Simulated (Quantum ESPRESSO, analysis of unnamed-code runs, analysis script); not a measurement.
Computed results, one entry a study. Some values are withheld and marked by numbers in brackets.

## V_Al-H in Al2O3 (R-3c): levels and formation energies (Quantum ESPRESSO)

The cell holds 80 atoms: 31 Al, 48 O and 1 H. Cell: a = 10.292 Å, b = 10.292 Å, c = 10.292 Å, α = 55.4°, β = 55.4°, γ = 55.4°. It derives from Al2O3 (space group R-3c). Nearest the centre at fractional (0.426, 0.426, 0.426): H80 at 1.02 Å, O48 at 1.89 Å, O25 at 1.96 Å, O19 at 1.98 Å, O46 at 2.11 Å, O17 at 2.12 Å, O24 at 2.13 Å, Al1 at 2.50 Å. The cell carries charge −1.

```yaml
method: Quantum ESPRESSO plane-wave DFT, PBEsol, GBRV 1.5 PBEsol potentials; relaxation of all atoms of a defect supercell at fixed charge in a uniform background (and 2 further levels or steps)
program: Quantum ESPRESSO 7.5 and analysis script
settings_of_one_run: k points one point (1/4, 1/4, 1/4), cutoff 544.228 eV, 196 bands, valence Al: 3.0, H: 1.0, O: 6.0 e, potential kinds Al: us, H: us, O: us, pp set GBRV 1.5 PBEsol, ecut scale 0.9, twin task dl-62dc75d4615a5fb7, cell from relaxed with Quantum ESPRESSO at this level in an earlier run
cost: 5 runs, 1.7 h in all on 4 MPI ranks of Arm Neoverse V2, shared host (the runs of this entry)
notes: The cell carries charge −1 in a uniform background. The program’s warnings: the system is metallic, specify occupations. Runs at charge +1 gave no result, so steps to that charge are missing. At charge 0 filled and empty levels lie within 0.3 eV and only the state without spin was run, so a spin-aligned state could be lower. Keep in mind: one k-point off the zone centre stands for the whole zone; PBEsol makes the gap too small and tends to spread out bound carriers.
gap_of_the_host: [1]
level_0_minus_1: 0.43 eV above the valence top
level_minus_1_minus_2: [2]
formation_energy_at_charge_0_fermi_level_at_the_valence_top_the_exchanged_atoms_from_their_elements: 9.38 eV
formation_energy_at_charge_minus_1_fermi_level_at_the_valence_top_the_exchanged_atoms_from_their_elements: 9.81 eV
formation_energy_at_charge_minus_2_fermi_level_at_the_valence_top_the_exchanged_atoms_from_their_elements: 10.97 eV
```

Fill in the bracketed values.

[1] gap of the host (Al2O3): 5.99 eV. With Quantum ESPRESSO, V_Al-H has (0/−1) at 0.43 and (−1/−2) at 1.17 eV above the valence top, in a gap of 5.99 eV (charges −2 to 0 were run).
[2] level (minus 1/minus 2) (Al31HO48 (V_Al-H)): 1.17 eV above the valence top. With Quantum ESPRESSO, V_Al-H has (0/−1) at 0.43 and (−1/−2) at 1.17 eV above the valence top, in a gap of 5.99 eV (charges −2 to 0 were run).

[Logs are printed without paths, hosts, clocks, repeated set-up lines and the standing remarks that a program may print on its own settings, such as how far it seeks lower states.]

[Hosts, paths, dates, database ids (printed as entryN), source tags and the programs' standing remarks are cut or masked in the printed files.]
